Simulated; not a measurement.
# Oxygen vacancy in MgO: correlation energy, two-electron level and equilibrium share of the singly charged state

## Problem

An oxygen vacancy in rock-salt MgO can hold two, one or no electrons, which gives it the charge 0, +1 or +2. Only the +1 state has an unpaired spin. Anyone who counts vacancies by spin resonance, or asks what charge they carry in an insulating barrier, must know whether that state is stable or decays into the other two.

The energies below were computed with the hybrid functional PBE0 in a supercell of 216 sites, one of them vacant. They are taken with the Fermi level at the valence edge and counted from the energy of the +1 state. A second set of runs used the semilocal functional PBEsol.

| quantity | symbol | value | unit | origin |
| --- | --- | --- | --- | --- |
| corrected energy of charge +2 with the Fermi level at the valence edge, relative to the middle state | E(+2) | −2.9510 | eV | computed [1] |
| spin degeneracy of charge +2 | g(+2) | 1 | – | from the total moment |
| corrected energy of charge +1 with the Fermi level at the valence edge, relative to the middle state | E(+1) | 0 | eV | computed [1] |
| spin degeneracy of charge +1 | g(+1) | 2 | – | from the total moment |
| corrected energy of charge 0 with the Fermi level at the valence edge, relative to the middle state | E(0) | 4.1493 | eV | computed [1] |
| spin degeneracy of charge 0 | g_0 | 1 | – | from the total moment |
| band gap | E_g | 7.308 | eV | computed [1] |
| temperature | T | 900 | K | chosen condition |
| band gap of the other functional | E_g' | 4.704 | eV | computed [2] |

[1] Computed: unnamed code, plane-wave PAW DFT, PBE0; total energies of defect supercells, corrected by the Ewald point-charge term and potential alignment at far atoms.

[2] Computed: unnamed code, plane-wave PAW DFT, PBEsol; total energies of defect supercells, corrected by the Ewald point-charge term and potential alignment at far atoms.

Constants: k_B = 8.6173×10⁻⁵ eV/K.

1. Find the two one-electron levels and the effective correlation energy U. Does the +1 state have a range of stability?
2. Where would the +2 and 0 states exchange order if the +1 state were absent?
3. What is the largest share of the vacancies that can be in the +1 state at 900 K?
4. Which of these answers survive the change to PBEsol?

## Three charge states, one localised level

The charge states (cell of 215 atoms), each on the structure used for its energy: total moment, finite-size correction, largest shift of an atom from the unrelaxed defect cell, the five atoms nearest to the defect's centre, number of atoms over which the highest filled and the lowest empty level spread (computed: unnamed code, plane-wave PAW DFT, PBE0; total energies of defect supercells, corrected by the Ewald point-charge term and potential alignment at far atoms):

| charge | moment (μB) | correction (eV) | largest shift (Å) | nearest atoms (Å) | highest filled (atoms) | lowest empty (atoms) |
| --- | --- | --- | --- | --- | --- | --- |
| +2 | 0 | 0.554 | 0.199 | Mg 2.30, Mg 2.30, Mg 2.30, Mg 2.30, Mg 2.30 | 106 | 13.4 |
| +1 | 1.00 | 0.121 | 0.107 | Mg 2.21, Mg 2.21, Mg 2.21, Mg 2.21, Mg 2.21 | 12.9 | 13.6 |
| 0 | 0 | 0 | 0.0161 | Mg 2.12, Mg 2.12, Mg 2.12, Mg 2.12, Mg 2.12 | 11.9 | 212 |

In the +2 state the highest filled level spreads over about half the cell, as a valence state does, while the lowest empty one is confined near the vacancy. In the neutral state the confined level is full and the next one belongs to the conduction band. The three states therefore differ by the filling of one localised level. A fourth charge state would need a carrier in a band, or one trapped by a distortion that these structures don't show.

The moments were imposed in the runs. One unpaired electron is the least that the +1 state can have, and pairing in the neutral state is expected because the next level lies in the conduction band. The spin degeneracies 1, 2, 1 follow.

## Levels and correlation energy

All three states contain the same atoms, so the chemical potential of oxygen cancels between them. Only the exchange of electrons with the Fermi level E_F remains:

E(q; E_F) = E(q) + qE_F

Adjacent lines cross where E_F = E(q − 1) − E(q). The two levels are

ε₁ = ε(+2/+1) = E(+1) − E(+2) = 0 − (−2.9510 eV) = 2.951 eV

ε₂ = ε(+1/0) = E(0) − E(+1) = 4.1493 eV − 0 = 4.149 eV

All equilibrium levels of this defect inside the gap (computed: unnamed code, plane-wave PAW DFT, PBE0; total energies of defect supercells, corrected by the Ewald point-charge term and potential alignment at far atoms):

| level | above the valence edge (eV) |
| --- | --- |
| (+2/+1) | 2.95 |
| (+1/0) | 4.15 |

Their separation is the energy needed to turn two +1 vacancies into one +2 and one neutral vacancy:

U = E(+2) + E(0) − 2E(+1) = ε₂ − ε₁ = 4.149 eV − 2.951 eV = 1.20 eV

U is positive, so the +1 state is the lowest one over a range of Fermi levels 1.20 eV wide.

Two effects compete in U. Repulsion between the electrons raises it. Relaxation lowers it, by the amount that the two outer states together gain over two +1 states. The magnesium neighbours do move outward, from 2.12 Å in the neutral state to 2.21 Å and 2.30 Å as electrons are removed, but the gain is too small to reverse the sign.

## The two-electron level

The lines of the outer states cross at the mean of the two levels:

ε₁₂ = (ε₁ + ε₂)/2 = (2.951 eV + 4.149 eV)/2 = 3.550 eV

Because U is positive, the +1 state lies below both lines at this point. The crossing is the centre of its stability range, not a transition seen in equilibrium.

## The largest share of the +1 state

For dilute vacancies that don't interact, each population is proportional to g exp[−E(q; E_F)/k_BT]. The product of the outer populations divided by the square of the middle one doesn't depend on E_F. The middle share is therefore largest when the outer two are equal:

p_max = 1/[1 + 2(√(g₊₂g₀)/g₊₁) exp(−U/2k_BT)]

The thermal energy is

k_BT = 8.6173×10⁻⁵ eV/K × 900 K = 0.07756 eV

The outer populations are equal at

E_F* = ε₁₂ + (k_BT/2) ln(g₊₂/g₀) = 3.550 eV + (0.07756 eV/2) × ln 1 = 3.550 eV

The factor before the exponential is 2 × √(1 × 1)/2 = 1.000, and

exp[−1.20/(2 × 0.07756)] = exp(−7.736) = 4.368×10⁻⁴

p_max = 1/(1 + 4.368×10⁻⁴) = 1.00

The outer states together hold only about 0.04 % of the vacancies. As a check, U = 0 gives a share of one half, as it must for two independent spin states that are each half filled.

## What survives the change of functional

| quantity | this estimate | held against | unit | estimate less reference |
| --- | --- | --- | --- | --- |
| U against the other functional | 1.20 | 1.01 (a) | eV | +0.190 |
| two-electron level above the valence edge against the other functional | 3.550 | 2.103 (a) | eV | +1.45 |
| largest share of the middle state, same law with the other functional's U | 1.00 | 0.998 (a) | – | +0.0020 (+0.2 %) |

(a) Full calculation, as in [2].

The reference is another calculation, not a measurement. Both sets use the PBE0 lattice constant, but the atoms were relaxed separately and the k-points differ: the zone centre alone for PBE0, a shifted 2×2×2 mesh for PBEsol.

**The sign of U survives, and its size changes by 0.19 eV.** The full calculations show the defect level slightly more confined with PBE0 than with PBEsol. Tighter confinement raises the repulsion between the electrons, which fits the direction of the change. The k-points should matter little here, since an equal shift of both levels cancels in U. The part due to relaxation isn't separated.

The comparison hardly tests the charge correction, because both sets use the same recipe in the same size of cell. From the corrections tabulated above, this term adds 0.554 − 2 × 0.121 ≈ 0.3 eV to the PBE0 value of U. Even without it, U would remain clearly positive.

**The share survives.** About half of the tabulated difference of 0.0020 is rounding. The smaller U does make the outer states three to four times as common, but they still hold only about 0.15 % of the vacancies. Vibrational entropy is left out; each k_B of entropy gained in the disproportionation would lower the effective U by about 0.08 eV.

**The position of the level does not survive.** It moves by 1.45 eV relative to the valence edge, while the gap widens by 7.308 − 4.704 = 2.604 eV. More than half of the widening thus appears below the level. A valence edge that sinks while the localised level stays nearly fixed would produce this, but that is a conjecture, as the two sets aren't aligned to a common potential here. Zone-centre sampling should place an s-like defect level slightly too low, so it can't explain the upward shift.

The consequence is severe. The stability ranges extend about 0.6 eV and 0.5 eV to either side of their centres, which lie 1.45 eV apart, so they don't overlap. No Fermi level fixed relative to the valence edge gives the +1 state in both calculations. The measured gap of MgO is somewhat wider than even the PBE0 one, so the PBE0 position isn't final either.

## Use in an experiment or a device

Spin resonance sees the +1 vacancies, whereas the optical absorption bands of the +1 and neutral centres nearly coincide. A spin count gives the total number of vacancies to about 1 % if the Fermi level lies at least 4k_BT, or 0.3 eV, inside both edges of the stability range. At 900 K this leaves a window about 0.6 eV wide with PBE0 and 0.4 eV with PBEsol. An error of 0.2 eV in U is tolerable for this purpose; U would have to fall to roughly 0.3 eV before the largest share dropped to nine tenths.

For an MgO barrier between metal contacts, the question is where the contact's Fermi level falls relative to ε₁ and ε₂. That use can bear an error of a few tenths of an electronvolt at most. The levels found here should not decide it until the band edges have been tied to a measured gap and band offset.

Measured cost of this study's runs, whether or not they are used above:

| run | level | formula | atoms | charge | k-mesh | cutoff | hardware | runs | wall time |
| --- | --- | --- | --- | --- | --- | --- | --- | --- | --- |
| cell relaxation | PBE0 | MgO | 2 | 0 | 8×8×8 | 420 eV | 10 threads of AMD EPYC 7R13 (Zen 3), shared host | 1 | 9 s |
| DFPT phonons | PBEsol | MgO | 2 | 0 | 10×10×10 | 420 eV | 10 threads of AMD EPYC 7R13 (Zen 3), shared host | 1 | 1.7 s |
| SCF | PBEsol | MgO | 2 | 0 | 11×11×11 | 420 eV | 10 threads of AMD EPYC 7R13 (Zen 3), shared host | 1 | 0.25 s |
| SCF | PBEsol | MgO | 216 | 0 | 1×1×1 | 420 eV | 1 × NVIDIA H100 80GB HBM3 with 10 threads of AMD EPYC 7R13 (Zen 3), shared host | 1 | 2.6 s |
| relaxation of atoms | PBEsol | Mg108O107 | 215 | 0 to +2 | 1×1×1 | 420 eV | 1 × NVIDIA H100 80GB HBM3 with 10 threads of AMD EPYC 7R13 (Zen 3), shared host | 2 | 12 to 15 s each |
| relaxation of atoms | PBEsol, spin-polarised | Mg108O107 | 215 | +1 | 1×1×1 | 420 eV | 1 × NVIDIA H100 80GB HBM3 with 10 threads of AMD EPYC 7R13 (Zen 3), shared host | 1 | 17 s |
| SCF, from a saved state | PBEsol | Mg108O107 | 215 | 0 to +2 | 2×2×2 | 420 eV | 1 × NVIDIA H100 80GB HBM3 with 10 threads of AMD EPYC 7R13 (Zen 3), shared host | 2 | 23 s each |
| SCF and fields at the nuclei, from a saved state | PBEsol, spin-polarised | Mg108O107 | 215 | +1 | 2×2×2 | 420 eV | 1 × NVIDIA H100 80GB HBM3 with 10 threads of AMD EPYC 7R13 (Zen 3), shared host | 1 | 14 s |
| SCF and bands | PBEsol | MgO | 8 | 0 | 6×6×6 | 420 eV | 10 threads of AMD EPYC 7R13 (Zen 3), shared host | 1 | 1.1 s |
| place-levels (post-processing) | PBEsol | Mg108O107 | 215 | 0 | – | – | 10 threads of AMD EPYC 7R13 (Zen 3), shared host | 1 | 0.48 s |
| relaxation of atoms, from a saved state | PBE0 | Mg108O107 | 215 | 0 to +2 | 1×1×1 | 420 eV | 1 × NVIDIA H100 80GB HBM3 with 10 threads of AMD EPYC 7R13 (Zen 3), shared host | 2 | 27 to 36 s each |
| relaxation of atoms, from a saved state | PBE0, spin-polarised | Mg108O107 | 215 | +1 | 1×1×1 | 420 eV | 1 × NVIDIA H100 80GB HBM3 with 10 threads of AMD EPYC 7R13 (Zen 3), shared host | 1 | 77 s |
| SCF, from a saved state | PBE0 | Mg108O107 | 215 | 0 to +2 | 1×1×1 | 420 eV | 1 × NVIDIA H100 80GB HBM3 with 10 threads of AMD EPYC 7R13 (Zen 3), shared host | 2 | 19 to 28 s each |
| SCF and fields at the nuclei, from a saved state | PBE0, spin-polarised | Mg108O107 | 215 | +1 | 1×1×1 | 420 eV | 1 × NVIDIA H100 80GB HBM3 with 10 threads of AMD EPYC 7R13 (Zen 3), shared host | 1 | 43 s |
| SCF and bands | PBE0 | MgO | 8 | 0 | 3×3×3 | 420 eV | 1 × NVIDIA H100 80GB HBM3 with 10 threads of AMD EPYC 7R13 (Zen 3), shared host | 1 | 11 s |
| place-levels (post-processing) | PBE0 | Mg108O107 | 215 | 0 | – | – | 10 threads of AMD EPYC 7R13 (Zen 3), shared host | 1 | 0.49 s |
| relaxation of atoms | PBE0, spin-polarised | O | 2 | 0 | 1×1×1 | 420 eV | 4 threads of Arm Neoverse V2, overloaded host | 1 | 3.8 min |
| relaxation of atoms | PBEsol, spin-polarised | O | 2 | 0 | 1×1×1 | 420 eV | 1 thread of Arm Neoverse V2, shared host | 1 | 1.8 min |

Each time is that of one step. Some steps read the files of earlier runs, which need not all be listed here.

[Starting structures of one or more of these runs were taken from the Materials Project.]
